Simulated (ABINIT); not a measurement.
# SiC (Moissanite): G0W0 in ABINIT against the wavefunction cutoff in GW, part 2 of 2

Aim: move the wavefunction cutoff in GW of a G0W0 run on SiC (Moissanite) over a wide range.

ABINIT 10.8.3; PBE and many-body steps on it, plane waves. Known limits of the many-body steps: not at the basis limit.

So far. Step 2 (Screening, 6×6×4 mesh, 75 bands, screening to 163.3 eV): Local fields lower ε∞ by 9 %. Step 5 (18.5 Ha): The gap on the mesh goes from 2.33 eV to 2.86 eV, a correction of +0.53 eV.

## 6. Screening, 6×6×4 mesh, 75 bands, screening to 163.3 eV

This step: RPA screening on PBE, plane waves, norm-conserving pseudopotentials.

Contents of run.abi:

```
acell 3*1.0 Angstrom
rprim 
  3.075999999976 0.000000000005 0.000000000000
  -1.537999999993 2.663894142018 0.000000000000
  0.000000000000 0.000000000000 5.048000000000
ntypat 2
znucl 14 6
natom 4
typat 1 1 2 2
xred 
  0.333333333333 0.666666666667 0.000000000000
  0.666666666667 0.333333333333 0.500000000000
  0.333333333333 0.666666666667 0.385000000000
  0.666666666667 0.333333333333 0.885000000000
pp_dirpath "pseudos"
pseudos "Si.upf, C.upf"
ecut 37
ngkpt 6 6 4
nshiftk 1
shiftk 0 0 0
kptopt 1
chksymbreak 0
istwfk *1
occopt 1
irdwfk 1
optdriver 3
nband 75
ecuteps 6
inclvkb 2
awtr 1
symchi 1
ecutwfn 27.8
indata_prefix "in"
outdata_prefix "out"
tmpdata_prefix "tmp"
```

On the command line:

```
OMP_NUM_THREADS=1 mpirun -n 4 abinit run.abi > log
```

Log:

```text
.Version 10.8.3 of ABINIT. v10.8.2 released Aug 2026.

 Symmetries : space group P6_3 m c (#186); Bravais hP (primitive hexag.)
[... echo of the input left out ...]
== DATASET  1 ==================================================================
-   mpi_nproc: 4, omp_nthreads: 1 (-1 if OMP is not activated)

--- !DatasetInfo
iteration_state: {dtset: 1, }
dimensions: {natom: 4, nkpt: 21, mband: 75, nsppol: 1, nspinor: 1, nspden: 1, mpw: 1972, }
cutoff_energies: {ecut:  27.8, pawecutdg:  -1.0, }
[...]
--------------------------------------------------------------------------------
[... chi0 elements left out ...]
 For q-point:  0.000010 0.000020 0.000030
  dielectric constant =   6.8396
  dielectric constant without local fields =   7.4939

  Average fulfillment of the sum rule on Im[epsilon] for q-point    1 :     77.21  [%]
[... wings left out ...]
  q-point number  2        q = ( 0.166667, 0.000000, 0.000000) [r.l.u.]
--------------------------------------------------------------------------------
[... chi0 elements left out ...]
  Average fulfillment of the sum rule on Im[epsilon] for q-point    2 :     88.04  [%]

 [... 19 further q-points ...]
```

Run time: 63 s. Hardware: 4 MPI ranks of Arm Neoverse V1, shared host; peak memory 0.73 GiB; 4.2 min of CPU time.

This step gave:

- ε∞ with local fields, on this mesh, along the program's q direction: 6.840
- the same without local fields: 7.494
- plasma frequency: 23.09 eV
- plane waves in the screening matrix: 197

## 7. 27.8 Ha

This step: G0W0 on PBE, plane waves, norm-conserving pseudopotentials.

run.abi: that of step 6 with these lines changed.

```diff
@@ -25,8 +25,19 @@
 irdwfk 1
-optdriver 3
+optdriver 4
 nband 75
+gwcalctyp 0
+ecutsigx 27.8
+symsigma 1
+nkptgw 3
+kptgw 
+  0.0000000000 0.0000000000 0.0000000000
+  0.3333333333 0.3333333333 0.0000000000
+  0.5000000000 0.0000000000 0.0000000000
+bdgw 
+  6 10
+  7 10
+  7 10
 ecuteps 6
-inclvkb 2
-awtr 1
-symchi 1
+irdscr 1
+ppmodel 1
 ecutwfn 27.8
```

Log:

```text
.Version 10.8.3 of ABINIT. v10.8.2 released Aug 2026.

 Symmetries : space group P6_3 m c (#186); Bravais hP (primitive hexag.)
[... echo of the input left out ...]
== DATASET  1 ==================================================================
-   mpi_nproc: 4, omp_nthreads: 1 (-1 if OMP is not activated)

--- !DatasetInfo
iteration_state: {dtset: 1, }
dimensions: {natom: 4, nkpt: 21, mband: 75, nsppol: 1, nspinor: 1, nspden: 1, mpw: 1972, }
cutoff_energies: {ecut:  27.8, pawecutdg:  -1.0, }
[...]
Band     E0 <VxcDFT>   SigX SigC(E0)      Z dSigC/dE  Sig(E)    E-E0       E
[...]
9   9.734 -10.592  -6.058  -4.015   0.822  -0.216 -10.165   0.427  10.161
       10  11.338 -11.768  -6.940  -4.072   0.811  -0.233 -11.155   0.613  11.951

== END DATASET(S) ==============================================================
================================================================================

 -outvars: echo values of variables after computation  --------
           etotal      0.0000000000E+00
            nband          75
             nkpt          21
          spgroup         186
 [... the other variables as echoed above ...]

 Calculation completed.
```

Elapsed: 17 s, on 4 MPI ranks; peak memory 0.8 GiB; 66 s of CPU time.

Numbers from this step:

- G0W0 gap on the points computed: 2.877 eV
- starting gap on the mesh: 2.329 eV
- k of the valence top: 0, 0, 0
- k of the conduction bottom: 0.3333, 0.3333, 0
- least direct G0W0 gap on the computed points: 4.917 eV

Against the run before, the gap moves by +0.013 eV.

## 8. Screening, 6×6×4 mesh, 75 bands, screening to 163.3 eV

This step: RPA screening on PBE, plane waves, norm-conserving pseudopotentials.

run.abi: that of step 7 with these lines changed.

```diff
@@ -25,20 +25,8 @@
 irdwfk 1
-optdriver 4
+optdriver 3
 nband 75
-gwcalctyp 0
-ecutsigx 27.8
-symsigma 1
-nkptgw 3
-kptgw 
-  0.0000000000 0.0000000000 0.0000000000
-  0.3333333333 0.3333333333 0.0000000000
-  0.5000000000 0.0000000000 0.0000000000
-bdgw 
-  6 10
-  7 10
-  7 10
 ecuteps 6
-irdscr 1
-ppmodel 1
-ecutwfn 27.8
+inclvkb 2
+awtr 1
+symchi 1
 indata_prefix "in"
```

Log:

```text
.Version 10.8.3 of ABINIT. v10.8.2 released Aug 2026.

 Symmetries : space group P6_3 m c (#186); Bravais hP (primitive hexag.)
[... echo of the input left out ...]
== DATASET  1 ==================================================================
-   mpi_nproc: 4, omp_nthreads: 1 (-1 if OMP is not activated)

--- !DatasetInfo
iteration_state: {dtset: 1, }
dimensions: {natom: 4, nkpt: 21, mband: 75, nsppol: 1, nspinor: 1, nspden: 1, mpw: 3018, }
cutoff_energies: {ecut:  37.0, pawecutdg:  -1.0, }
[...]
--------------------------------------------------------------------------------
[... chi0 elements left out ...]
 For q-point:  0.000010 0.000020 0.000030
  dielectric constant =   6.8383
  dielectric constant without local fields =   7.4924

  Average fulfillment of the sum rule on Im[epsilon] for q-point    1 :     77.21  [%]
[... wings left out ...]
  q-point number  2        q = ( 0.166667, 0.000000, 0.000000) [r.l.u.]
--------------------------------------------------------------------------------
[... chi0 elements left out ...]
  Average fulfillment of the sum rule on Im[epsilon] for q-point    2 :     88.04  [%]

 [... 19 further q-points ...]
```

Run time: 68 s. Hardware: 4 MPI ranks; peak memory 0.92 GiB.

This step gave:

| Property | Result |
| --- | --- |
| ε∞ with local fields, on this mesh, along the program's q direction | 6.838 |
| the same without local fields | 7.492 |
| plasma frequency | 23.09 eV |
| plane waves in the screening matrix | 197 |

## 9. 37 Ha

This step: G0W0 on PBE, plane waves, norm-conserving pseudopotentials.

run.abi: that of step 8 with these lines changed.

```diff
@@ -25,8 +25,19 @@
 irdwfk 1
-optdriver 3
+optdriver 4
 nband 75
+gwcalctyp 0
+ecutsigx 37
+symsigma 1
+nkptgw 3
+kptgw 
+  0.0000000000 0.0000000000 0.0000000000
+  0.3333333333 0.3333333333 0.0000000000
+  0.5000000000 0.0000000000 0.0000000000
+bdgw 
+  6 10
+  7 10
+  7 10
 ecuteps 6
-inclvkb 2
-awtr 1
-symchi 1
+irdscr 1
+ppmodel 1
 indata_prefix "in"
```

Log:

```text
.Version 10.8.3 of ABINIT. v10.8.2 released Aug 2026.

 Symmetries : space group P6_3 m c (#186); Bravais hP (primitive hexag.)
[... echo of the input left out ...]
== DATASET  1 ==================================================================
-   mpi_nproc: 4, omp_nthreads: 1 (-1 if OMP is not activated)

--- !DatasetInfo
iteration_state: {dtset: 1, }
dimensions: {natom: 4, nkpt: 21, mband: 75, nsppol: 1, nspinor: 1, nspden: 1, mpw: 3018, }
cutoff_energies: {ecut:  37.0, pawecutdg:  -1.0, }
[...]
Band     E0 <VxcDFT>   SigX SigC(E0)      Z dSigC/dE  Sig(E)    E-E0       E
[...]
9   9.734 -10.592  -6.058  -4.015   0.822  -0.216 -10.165   0.427  10.161
       10  11.338 -11.767  -6.941  -4.072   0.811  -0.233 -11.156   0.612  11.950

== END DATASET(S) ==============================================================
================================================================================

 -outvars: echo values of variables after computation  --------
           etotal      0.0000000000E+00
            nband          75
             nkpt          21
          spgroup         186
 [... the other variables as echoed above ...]

 Calculation completed.
```

Elapsed: 17 s, on 4 MPI ranks; peak memory 0.95 GiB.

This step gave:

```
G0W0 gap on the points computed              : 2.879 eV
starting gap on the mesh                     : 2.329 eV
k of the valence top                         : 0, 0, 0
k of the conduction bottom                   : 0.3333, 0.3333, 0
least direct G0W0 gap on the computed points : 4.919 eV
```

Against the run before, the gap moves by +0.002 eV.

## 10. Side by side

Times are wall times on 4 MPI ranks of Arm Neoverse V1, shared host, good to a factor of about two. A run's time includes the screening step that it read.

```csv
run,mesh,bands,screening cutoff (eV),DFT gap (eV),gap on the mesh (eV),direct (eV),ε∞ used,time
11.1 Ha,6×6×4,75,163.3,2.329,2.809,4.859,6.91,71 s
18.5 Ha,6×6×4,75,163.3,2.329,2.864,4.905,6.85,58 s
27.8 Ha,6×6×4,75,163.3,2.329,2.877,4.917,6.84,79 s
37 Ha,6×6×4,75,163.3,2.329,2.879,4.919,6.84,85 s
```

## 11. Outcome

| Property | Result |
| --- | --- |
| 11.1 Ha | 2.809 eV |
| 18.5 Ha | 2.864 eV |
| 27.8 Ha | 2.877 eV |
| 37 Ha | 2.879 eV |
| known limits | not at the basis limit |

What this shows: The setting moved: wavefunction cutoff in GW. From 11.1 Ha to 37 Ha the gap moves by +0.07 eV. It holds to 0.03 eV from 18.5 Ha on. Bands and screening cutoff are coupled, so a series along one setting does not show full convergence. The exchange cutoff follows the wavefunction cutoff here. Bands and cutoff are finite, so the gap is not at the basis limit. The miss can reach some tenths of an eV and take either sign; the mesh is an error of its own. In the G0W0 runs levels were corrected at 3 k points alone, so a gap called «on the mesh» is the least over those, and an edge elsewhere would be missed.

[Paths, hosts, dates, memory and timing lines, banners, echoed tables and standing remarks are left out of the program output.]

[Logs are printed without paths, hosts, clocks, repeated set-up lines and the standing remarks that a program may print on its own settings, such as how far it seeks lower states.]

[Runs of the session that timed out or met a known fault of the program may be left out.]

[Hosts, paths, dates, database ids (printed as entryN), source tags and the programs' standing remarks are cut or masked in the printed files.]

[G0W0 gaps are taken among the corrected bands and points alone; a level outside them can change the order at an edge.]

[Where the unnamed code stands beside ABINIT at settings called matched, ABINIT's density can come from a denser mesh and the files from another edition; pairs whose starting gaps differed by over 0.03 eV were left out, so agreement reads better than it is.]
